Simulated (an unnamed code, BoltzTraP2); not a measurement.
**LiC: deformation potentials from strained cells**

What does a small strain do to the gap and valleys of LiC?

Calculated with the unnamed code; DFT PBEsol, scalar-relativistic, plane waves, PAW.

### Step 1. The starting structure

The structure is orthorhombic, space group Immm (No. 71). Conventional cell: a = 3.652 Å, b = 4.831 Å, c = 5.434 Å, α = 90.00°, β = 90.00°, γ = 90.00°. Li has 6 C at 2.21 to 2.40 Å nearest. Nearest to C lie 1 C at 1.23 Å and 6 Li at 2.21 to 2.40 Å. Farther neighbours are not listed.

### Step 2. The cell as tabulated

The cell keeps its given size, so that the results do not carry the functional's error in volume. The ions relax in it.

Contents of input.yaml:

```yaml
crystal:
  lattice:
    - [-1.826, 2.4156, 2.7172]
    - [1.826, -2.4156, 2.7172]
    - [1.826, 2.4156, -2.7172]
  atoms:
    - { symbol: Li, position: [0.736, 0.236, 0.5] }
    - { symbol: Li, position: [0.264, 0.764, 0.5] }
    - { symbol: C, position: [0.1269, 0.0, 0.1269] }
    - { symbol: C, position: [0.8731, 0.0, 0.8731] }
kpoints:
  mp_grid: { grid: [8, 8, 8] }
hamiltonian:
  xc: pbesol
scf:
  occupations: { method: gaussian, width: 0.02 }
output:
  forces: true
  stress: true
  eigenvalues: true
  populations: true
relax:
  adjacent_minimum: "off"
  f_tol: 0.001
  max_steps: 60
```

The run is started by

```
$ dft run input.yaml --threads 2 --pin off --max-ram 5120MiB --backend cpu --events-out ev --progress --plain --runs-dir out
```

Numbers of over 12 decimals in the logs are rounded to 6 here.

What it wrote:

```text
[...]
atoms:
    - { symbol: Li, position: [0.738279, 0.238279, 0.5] }
    - { symbol: Li, position: [0.261721, 0.761721, 0.500000] }
    - { symbol: C, position: [0.130223, 0, 0.130223] }
    - { symbol: C, position: [0.869777, 0, 0.869777] }
--- Löwdin populations: 4 sites ---
  site symbol       q [e]
     0     Li      2.3160
     1     Li      2.3160
     2      C      4.6233
     3      C      4.6233
  spilling = 0.008677 (of n_electrons = 14.000000)
[key lines of the parts left out:]
SCF converged after 6 iterations
Free energy (F): -899.102021 eV
Fermi energy:    2.545160 eV
P = ⅓ Tr σ = -1.8501 GPa (-18.501 kbar)
```

Wall time 6.6 s (2 threads of Arm Neoverse V2, shared host); peak memory 0.35 GiB; 13 s of CPU time.

Relaxation path:

```tsv
step	energy less that of the first step (eV)	largest force component (eV/Å)
1	0.0000	2.7403
2	-0.0423	0.3487
3	-0.0431	0.0235
4	-0.0431	0.0007
5	-0.0431	0.0007
```

The run keeps the 8 symmetry operations that it works with, so distortions that break them were not tested.

The atoms that moved most (Å):

```tsv
atom	dx	dy	dz	length
C4	0.000	-0.016	0.000	0.016
C3	0.000	0.016	0.000	0.016
Li1	0.000	0.000	0.012	0.012
Li2	0.000	0.000	-0.012	0.012
```

Final coordinates:

```cif
data_structure
_symmetry_space_group_name_H-M 'P 1'
_symmetry_Int_Tables_number 1
_cell_length_a 4.0685
_cell_length_b 4.0685
_cell_length_c 4.0685
_cell_angle_alpha 126.665
_cell_angle_beta 107.155
_cell_angle_gamma 96.195
_cell_volume 47.94
loop_
_atom_site_label
_atom_site_type_symbol
_atom_site_fract_x
_atom_site_fract_y
_atom_site_fract_z
_atom_site_occupancy
Li1 Li 0.73828 0.23828 0.50000 1
Li2 Li 0.26172 0.76172 0.50000 1
C3 C 0.13022 0.00000 0.13022 1
C4 C 0.86978 0.00000 0.86978 1
```

This step gave:

```
free energy                         : -899.1020 eV
pressure                            : -1.850 GPa
energy per atom                     : -224.7755 eV
volume per atom                     : 11.99 Å³
VBM k                               : 0.25, 0.25, 0.25
CBM k                               : 0, 0, 0
gap on the ground-state mesh        : 3.239 eV
direct gap on the ground-state mesh : 3.554 eV
```

The relaxation ends 11 meV an atom lower, with a largest force component of 7.3e-4 eV/Å.

### Step 3. Curvature at the band edges

The curvature is taken from levels at small steps around each extremum, in 13 directions and at two step lengths.

Contents of input.yaml:

```yaml
crystal:
  lattice:
    - [-1.826, 2.4156, 2.7172]
    - [1.826, -2.4156, 2.7172]
    - [1.826, 2.4156, -2.7172]
  atoms:
    - { symbol: Li, position: [0.7382793381, 0.2382793381, 0.5] }
    - { symbol: Li, position: [0.2617206619, 0.7617206619, 0.5] }
    - { symbol: C, position: [0.1302225076, 0.0, 0.1302225076] }
    - { symbol: C, position: [0.8697774924, 0.0, 0.8697774924] }
kpoints:
  mp_grid: { grid: [8, 8, 8] }
hamiltonian:
  xc: pbesol
scf:
  occupations: { method: gaussian, width: 0.01 }
  n_extra_bands: 10
output:
  eigenvalues: true
  eigenstates:
    kpoints:
      - [0.0, 0.0, 0.0]
      - [-0.002324935, 0.002324935, 0.002324935]
      - [0.003075637, -0.003075637, 0.003075637]
      - [0.003459646, 0.003459646, -0.003459646]
      - [0.000530827, -0.000530827, 0.003818782]
      - [-0.003818782, 0.003818782, -0.000530827]
      - [0.000802362, 0.004090317, -0.000802362]
      - [-0.004090317, -0.000802362, 0.004090317]
      [... 257 more points cut here ...]
checkpoint:
  read: start.run
  write: ck
  compress: false
  write_wavefunctions: false
  write_every: 100000
```

What it wrote:

```text
Warning: checkpoint.read: basis.xc_grid differs: saved 2, current 1 (points along each axis for each point of the dense box; where the key is left out runs that use forces, runs that use the stress, dielectric runs by a finite field, finite-displacement phonons, runs of phonons.displacement_patterns under a GGA or a meta-GGA, phonons by method: dfpt, dielectric runs by the response, runs on support functions, runs on [...]
[...]
--- Band table (eV; the first three rows and the last of 95) ---
  k-point 0: bands = [... 3 lower, -1.2877, -0.9530, 0.4892, 0.6106, 4.1646, 7.3362, 8.3659, 10.5390, ... 6 higher]
  k-point 1: bands = [... 3 lower, -1.7380, -0.5077, 0.2930, 0.4298, 4.4916, 6.8054, 8.6372, 10.3246, ... 6 higher]
  k-point 2: bands = [... 3 lower, -2.1570, -0.5018, -0.1013, 0.4352, 5.2398, 5.6043, 9.2988, 10.6175, ... 6 higher]
  k-point 94: bands = [... 3 lower, -2.9883, -1.2266, -0.2310, 0.0239, 7.8950, 8.4846, 8.5418, 10.1253, ... 6 higher]
[key lines of the parts left out:]
SCF converged after 6 iterations
Free energy (F): -899.102052 eV
Fermi energy:    2.545169 eV
```

Run time: 4.2 s. Hardware: 2 threads; peak memory 0.34 GiB.

Numbers from this step:

* free energy: -899.1021 eV
* gap: 3.239 eV
* least direct gap at the extrema: 3.554 eV

Principal masses from central differences at 0.008 and 0.03 1/Å; none where several bands meet, where no mass tensor could be fitted or where the gap at the point is too small for a parabola. Band extrema:

```tsv
band	point	k1	k2	k3	valleys in the zone	degeneracy	E - E_VBM (eV)	direct gap there (eV)	m1 (m_e)	m2 (m_e)	m3 (m_e)	DOS mass of one valley (m_e)	conductivity mass (m_e)	non-parabolicity (1/eV)
conduction	Γ	0	0	0	1	1	3.239	3.554	0.459	0.494	1.31	0.667	0.604	-
conduction	T	0	0	-0.5	2	1	3.354	3.554	0.628	0.886	0.909	0.797	0.785	-
conduction	R	0	-0.5	0	2	1	3.479	4.342	0.458	1.27	1.66	0.986	0.838	-
valence	W	0.25	0.25	0.25	2	1	0	3.996	0.864	3.73	4.74	2.48	1.83	-
valence	(0.16,-0.16,0.37)	0.1613	-0.1613	0.3658	4	1	-0.0661	4.859	0.874	3.67	4.62	2.46	1.84	-
```

The refined gap is 3.239 eV, within a few meV of the value on the ground-state mesh.

### Step 4. Strained cell: uniform, +0.5 %

Uniform scaling of the cell gives the volume potentials and the stiffness against it.

The cell differs from the one that the last finished run ended in (a 4.068 → 4.089 Å, b 4.068 → 4.089 Å, c 4.068 → 4.089 Å).

Contents of input.yaml:

```yaml
crystal:
  lattice:
    - [-1.83513, 2.427678, 2.730786]
    - [1.83513, -2.427678, 2.730786]
    - [1.83513, 2.427678, -2.730786]
  atoms:
    - { symbol: Li, position: [0.7382793381, 0.2382793381, 0.5] }
    - { symbol: Li, position: [0.2617206619, 0.7617206619, 0.5] }
    - { symbol: C, position: [0.1302225076, 0.0, 0.1302225076] }
    - { symbol: C, position: [0.8697774924, 0.0, 0.8697774924] }
kpoints:
  mp_grid: { grid: [6, 6, 6] }
hamiltonian:
  xc: pbesol
scf:
  occupations: { method: gaussian, width: 0.01 }
  n_extra_bands: 7
output:
  forces: true
  stress: true
  eigenvalues: true
  eigenstates:
    kpoints:
      - [0.0, 0.0, 0.0]
      - [0.5, 0.5, 0.0]
      - [0.0, 0.0, 0.5]
      - [0.5, 0.0, 0.5]
      - [0.0, 0.5, 0.0]
      - [0.25, 0.25, 0.25]
  write_potential: true
  volumetric_format: npy
relax:
  adjacent_minimum: "off"
  f_tol: 0.002
  max_steps: 30
```

What it wrote:

```text
[...]
Crystal: 4 atoms, lattice volume = 48.664 Å³
Basis set: ecut = 420 eV, 935 PW (Γ), exchange–correlation on 60×60×60 points (8 copies of the dense FFT grid, shifted against one another)
Bands: 14, of which v1, the nominal top of the filled ones, is band 7 counted from 1 (6 counted from 0)
Symmetry: 8 space group operations
[...]
k-points: 46 of 216
[...]
--- Relaxed structure (4 steps of the walk, 4 accepted, 0 SCFs on fresh bases) ---
  F+E_penalty+E_count = -899.09237230 eV   max|allowed force component| = 7.907e-4 eV/Å
  atoms:
    - { symbol: Li, position: [0.737951, 0.237951, 0.500000] }
    - { symbol: Li, position: [0.262049, 0.762049, 0.5] }
    - { symbol: C, position: [0.129643, 0, 0.129643] }
    - { symbol: C, position: [0.870357, 0, 0.870357] }
[key lines of the parts left out:]
SCF converged after 4 iterations
Free energy (F): -899.092372 eV
Fermi energy:    2.452073 eV
P = ⅓ Tr σ = -2.4024 GPa (-24.024 kbar)
```

Run time: 3.3 s. Hardware: 2 threads; peak memory 0.32 GiB; 6.2 s of CPU time.

Step by step:

```tsv
step	energy less that of the first step (eV)	largest force component (eV/Å)
1	0.0000	0.4277
2	-0.0012	0.0682
3	-0.0012	0.0008
4	-0.0012	0.0008
```

The run keeps the 8 symmetry operations that it works with, so distortions that break them were not tested.

From the run's Fermi level; bands 1 to 7 are filled. Levels at the listed points:

```tsv
k1	k2	k3	band 5 (eV)	band 6 (eV)	band 7 (eV)	band 8 (eV)	band 9 (eV)	band 10 (eV)
0	0	0	-3.469	-2.05	-1.928	1.653	4.79	5.762
0.5	0.5	0	-3.578	-3.061	-1.807	1.756	3.765	8.379
0	0	0.5	-3.578	-3.061	-1.807	1.756	3.765	8.379
0.5	0	0.5	-4.332	-2.512	-2.461	1.893	5.584	6.329
0	0.5	0	-4.332	-2.512	-2.461	1.893	5.584	6.329
0.25	0.25	0.25	-3.756	-3.379	-1.614	2.387	4.133	7.662
```

The pressure is -2.40 GPa.

The energy fell by 0.001 eV; the atoms end within 0.005 Å of the sites as typed.

### Step 5. Strained cell: uniform, -0.5 %

The same strain reversed: the difference of the two runs gives the linear term.

The cell differs from the one that the last finished run ended in (a 4.089 → 4.048 Å, b 4.089 → 4.048 Å, c 4.089 → 4.048 Å).

Edit input.yaml of step 4 so:

```diff
@@ -2,5 +2,5 @@
   lattice:
-    - [-1.83513, 2.427678, 2.730786]
-    - [1.83513, -2.427678, 2.730786]
-    - [1.83513, 2.427678, -2.730786]
+    - [-1.81687, 2.403522, 2.703614]
+    - [1.81687, -2.403522, 2.703614]
+    - [1.81687, 2.403522, -2.703614]
   atoms:
```

What it wrote:

```text
[...]
Crystal: 4 atoms, lattice volume = 47.226 Å³
Basis set: ecut = 420 eV, 907 PW (Γ), exchange–correlation on 60×60×60 points (8 copies of the dense FFT grid, shifted against one another)
Bands: 14, of which v1, the nominal top of the filled ones, is band 7 counted from 1 (6 counted from 0)
Symmetry: 8 space group operations
[...]
k-points: 46 of 216
[...]
--- Relaxed structure (4 steps of the walk, 4 accepted, 0 SCFs on fresh bases) ---
  F+E_penalty+E_count = -899.10904431 eV   max|allowed force component| = 1.308e-3 eV/Å
  atoms:
    - { symbol: Li, position: [0.738573, 0.238573, 0.500000] }
    - { symbol: Li, position: [0.261427, 0.761427, 0.5] }
    - { symbol: C, position: [0.130803, 0, 0.130803] }
    - { symbol: C, position: [0.869197, 0, 0.869197] }
[key lines of the parts left out:]
SCF converged after 6 iterations
Free energy (F): -899.109044 eV
Fermi energy:    2.599944 eV
P = ⅓ Tr σ = -1.2571 GPa (-12.571 kbar)
```

It took 3.4 s on 2 threads; peak memory 0.32 GiB; 6.5 s of CPU time.

Step by step:

```tsv
step	energy less that of the first step (eV)	largest force component (eV/Å)
1	0.0000	0.4440
2	-0.0012	0.0663
3	-0.0012	0.0013
4	-0.0012	0.0013
```

Forces are held to the 8 operations that the run works with; a distortion that breaks them can't arise in this run.

From the run's Fermi level; bands 1 to 7 are filled. Levels at the listed points:

```tsv
k1	k2	k3	band 5 (eV)	band 6 (eV)	band 7 (eV)	band 8 (eV)	band 9 (eV)	band 10 (eV)
0	0	0	-3.488	-2.022	-1.9	1.626	4.833	5.92
0.5	0.5	0	-3.605	-3.083	-1.792	1.754	3.806	8.548
0	0	0.5	-3.605	-3.083	-1.792	1.754	3.806	8.548
0.5	0	0.5	-4.314	-2.507	-2.464	1.866	5.652	6.483
0	0.5	0	-4.314	-2.507	-2.464	1.866	5.652	6.483
0.25	0.25	0.25	-3.792	-3.422	-1.585	2.407	4.183	7.822
```

The pressure is -1.26 GPa.

### Step 6. Strained cell: along x, +0.5 %

A stretch along x gives the potentials and stresses for that axis.

Edit input.yaml of step 5 so:

```diff
@@ -2,5 +2,5 @@
   lattice:
-    - [-1.81687, 2.403522, 2.703614]
-    - [1.81687, -2.403522, 2.703614]
-    - [1.81687, 2.403522, -2.703614]
+    - [-1.83513, 2.4156, 2.7172]
+    - [1.83513, -2.4156, 2.7172]
+    - [1.83513, 2.4156, -2.7172]
   atoms:
```

What it wrote:

```text
[...]
Crystal: 4 atoms, lattice volume = 48.181 Å³
Basis set: ecut = 420 eV, 931 PW (Γ), exchange–correlation on 60×60×60 points (8 copies of the dense FFT grid, shifted against one another)
Bands: 14, of which v1, the nominal top of the filled ones, is band 7 counted from 1 (6 counted from 0)
Symmetry: 8 space group operations
[...]
k-points: 46 of 216
[...]
--- Relaxed structure (2 steps of the walk, 2 accepted, 0 SCFs on fresh bases) ---
  F+E_penalty+E_count = -899.09887686 eV   max|allowed force component| = 6.740e-4 eV/Å
  atoms:
    - { symbol: Li, position: [0.738358, 0.238358, 0.5] }
    - { symbol: Li, position: [0.261642, 0.761642, 0.500000] }
    - { symbol: C, position: [0.130230, 0, 0.130230] }
    - { symbol: C, position: [0.869770, 0, 0.869770] }
[key lines of the parts left out:]
SCF converged after 6 iterations
Free energy (F): -899.098877 eV
Fermi energy:    2.507149 eV
P = ⅓ Tr σ = -1.9831 GPa (-19.831 kbar)
```

Run time: 2 s. Hardware: 2 threads; peak memory 0.32 GiB.

No atom moved by 0.005 Å in the relaxation.

From the run's Fermi level; bands 1 to 7 are filled. Levels at the listed points:

```tsv
k1	k2	k3	band 5 (eV)	band 6 (eV)	band 7 (eV)	band 8 (eV)	band 9 (eV)	band 10 (eV)
0	0	0	-3.482	-2.042	-1.939	1.652	4.776	5.765
0.5	0.5	0	-3.586	-3.073	-1.811	1.753	3.771	8.45
0	0	0.5	-3.586	-3.073	-1.811	1.753	3.771	8.45
0.5	0	0.5	-4.336	-2.509	-2.48	1.88	5.61	6.382
0	0.5	0	-4.336	-2.509	-2.48	1.88	5.61	6.382
0.25	0.25	0.25	-3.768	-3.401	-1.613	2.396	4.144	7.729
```

### Step 7. Strained cell: along x, -0.5 %

The same strain reversed: the difference of the two runs gives the linear term.

Edit input.yaml of step 6 so:

```diff
@@ -2,5 +2,5 @@
   lattice:
-    - [-1.83513, 2.4156, 2.7172]
-    - [1.83513, -2.4156, 2.7172]
-    - [1.83513, 2.4156, -2.7172]
+    - [-1.81687, 2.4156, 2.7172]
+    - [1.81687, -2.4156, 2.7172]
+    - [1.81687, 2.4156, -2.7172]
   atoms:
```

What it wrote:

```text
[...]
Crystal: 4 atoms, lattice volume = 47.701 Å³
Basis set: ecut = 420 eV, 915 PW (Γ), exchange–correlation on 60×60×60 points (8 copies of the dense FFT grid, shifted against one another)
Bands: 14, of which v1, the nominal top of the filled ones, is band 7 counted from 1 (6 counted from 0)
Symmetry: 8 space group operations
[...]
k-points: 46 of 216
[...]
--- Relaxed structure (2 steps of the walk, 2 accepted, 0 SCFs on fresh bases) ---
  F+E_penalty+E_count = -899.10464409 eV   max|allowed force component| = 1.216e-3 eV/Å
  atoms:
    - { symbol: Li, position: [0.738153, 0.238153, 0.500000] }
    - { symbol: Li, position: [0.261847, 0.761847, 0.500000] }
    - { symbol: C, position: [0.130214, 0, 0.130214] }
    - { symbol: C, position: [0.869786, 0, 0.869786] }
[key lines of the parts left out:]
SCF converged after 6 iterations
Free energy (F): -899.104644 eV
Fermi energy:    2.543398 eV
P = ⅓ Tr σ = -1.7115 GPa (-17.115 kbar)
```

Run time: 2 s. Hardware: 2 threads; peak memory 0.32 GiB.

No atom moved by 0.005 Å in the relaxation.

From the run's Fermi level; bands 1 to 7 are filled. Levels at the listed points:

```tsv
k1	k2	k3	band 5 (eV)	band 6 (eV)	band 7 (eV)	band 8 (eV)	band 9 (eV)	band 10 (eV)
0	0	0	-3.474	-2.03	-1.889	1.627	4.847	5.917
0.5	0.5	0	-3.597	-3.071	-1.788	1.757	3.799	8.475
0	0	0.5	-3.597	-3.071	-1.788	1.757	3.799	8.475
0.5	0	0.5	-4.309	-2.51	-2.446	1.879	5.626	6.428
0	0.5	0	-4.309	-2.51	-2.446	1.879	5.626	6.428
0.25	0.25	0.25	-3.78	-3.4	-1.586	2.398	4.171	7.754
```

### Step 8. Strained cell: along y, +0.5 %

A stretch along y gives the potentials and stresses for that axis.

The cell differs from the one that the last finished run ended in (a 4.064 → 4.076 Å, b 4.064 → 4.076 Å, c 4.064 → 4.076 Å, γ 96.1 → 96.4°).

Edit input.yaml of step 7 so:

```diff
@@ -2,5 +2,5 @@
   lattice:
-    - [-1.81687, 2.4156, 2.7172]
-    - [1.81687, -2.4156, 2.7172]
-    - [1.81687, 2.4156, -2.7172]
+    - [-1.826, 2.427678, 2.7172]
+    - [1.826, -2.427678, 2.7172]
+    - [1.826, 2.427678, -2.7172]
   atoms:
```

What it wrote:

```text
[...]
Crystal: 4 atoms, lattice volume = 48.181 Å³
Basis set: ecut = 420 eV, 923 PW (Γ), exchange–correlation on 60×60×60 points (8 copies of the dense FFT grid, shifted against one another)
Bands: 14, of which v1, the nominal top of the filled ones, is band 7 counted from 1 (6 counted from 0)
Symmetry: 8 space group operations
[...]
k-points: 46 of 216
[...]
--- Relaxed structure (4 steps of the walk, 4 accepted, 0 SCFs on fresh bases) ---
  F+E_penalty+E_count = -899.09946147 eV   max|allowed force component| = 9.056e-4 eV/Å
  atoms:
    - { symbol: Li, position: [0.738001, 0.238001, 0.500000] }
    - { symbol: Li, position: [0.261999, 0.761999, 0.500000] }
    - { symbol: C, position: [0.129626, 0, 0.129626] }
    - { symbol: C, position: [0.870374, 0, 0.870374] }
[key lines of the parts left out:]
SCF converged after 6 iterations
Free energy (F): -899.099461 eV
Fermi energy:    2.493941 eV
P = ⅓ Tr σ = -2.1202 GPa (-21.202 kbar)
```

Run time: 3.4 s. Hardware: 2 threads; peak memory 0.32 GiB.

From the run's Fermi level; bands 1 to 7 are filled. Levels at the listed points:

```tsv
k1	k2	k3	band 5 (eV)	band 6 (eV)	band 7 (eV)	band 8 (eV)	band 9 (eV)	band 10 (eV)
0	0	0	-3.467	-2.031	-1.907	1.645	4.81	5.861
0.5	0.5	0	-3.582	-3.057	-1.804	1.769	3.791	8.405
0	0	0.5	-3.582	-3.057	-1.804	1.769	3.791	8.405
0.5	0	0.5	-4.323	-2.505	-2.444	1.878	5.619	6.385
0	0.5	0	-4.323	-2.505	-2.444	1.878	5.619	6.385
0.25	0.25	0.25	-3.768	-3.385	-1.606	2.406	4.161	7.752
```

The relaxation ends 0.3 meV an atom lower, with a largest force component of 9.1e-4 eV/Å.

### Step 9. Strained cell: along y, -0.5 %

The same strain reversed: the difference of the two runs gives the linear term.

The cell differs from the one that the last finished run ended in (a 4.076 → 4.061 Å, b 4.076 → 4.061 Å, c 4.076 → 4.061 Å, α 126.8 → 126.6°, β 106.9 → 107.4°, γ 96.4 → 96.0°).

Edit input.yaml of step 8 so:

```diff
@@ -2,5 +2,5 @@
   lattice:
-    - [-1.826, 2.427678, 2.7172]
-    - [1.826, -2.427678, 2.7172]
-    - [1.826, 2.427678, -2.7172]
+    - [-1.826, 2.403522, 2.7172]
+    - [1.826, -2.403522, 2.7172]
+    - [1.826, 2.403522, -2.7172]
   atoms:
```

What it wrote:

```text
[...]
Crystal: 4 atoms, lattice volume = 47.701 Å³
Basis set: ecut = 420 eV, 919 PW (Γ), exchange–correlation on 60×60×60 points (8 copies of the dense FFT grid, shifted against one another)
Bands: 14, of which v1, the nominal top of the filled ones, is band 7 counted from 1 (6 counted from 0)
Symmetry: 8 space group operations
[...]
k-points: 46 of 216
[...]
--- Relaxed structure (4 steps of the walk, 4 accepted, 0 SCFs on fresh bases) ---
  F+E_penalty+E_count = -899.10344019 eV   max|allowed force component| = 1.332e-3 eV/Å
  atoms:
    - { symbol: Li, position: [0.738538, 0.238538, 0.500000] }
    - { symbol: Li, position: [0.261462, 0.761462, 0.5] }
    - { symbol: C, position: [0.130822, 0, 0.130822] }
    - { symbol: C, position: [0.869178, 0, 0.869178] }
[key lines of the parts left out:]
SCF converged after 6 iterations
Free energy (F): -899.103440 eV
Fermi energy:    2.557380 eV
P = ⅓ Tr σ = -1.5678 GPa (-15.678 kbar)
```

Run time: 3.4 s. Hardware: 2 threads; peak memory 0.32 GiB.

From the run's Fermi level; bands 1 to 7 are filled. Levels at the listed points:

```tsv
k1	k2	k3	band 5 (eV)	band 6 (eV)	band 7 (eV)	band 8 (eV)	band 9 (eV)	band 10 (eV)
0	0	0	-3.49	-2.041	-1.922	1.633	4.812	5.819
0.5	0.5	0	-3.601	-3.087	-1.795	1.74	3.779	8.52
0	0	0.5	-3.601	-3.087	-1.795	1.74	3.779	8.52
0.5	0	0.5	-4.322	-2.515	-2.482	1.881	5.617	6.426
0	0.5	0	-4.322	-2.515	-2.482	1.881	5.617	6.426
0.25	0.25	0.25	-3.781	-3.417	-1.593	2.387	4.154	7.73
```

The relaxation ends 0.3 meV an atom lower, with a largest force component of 0.0013 eV/Å.

(Part 1 of 2 ends here.)

[Launcher and loader lines and one remark on files are left out of these logs.]

[Logs are printed without paths, hosts, clocks, repeated set-up lines and the standing remarks that a program may print on its own settings, such as how far it seeks lower states.]

[Hosts, paths, dates, database ids (printed as entryN), source tags and the programs' standing remarks are cut or masked in the printed files.]
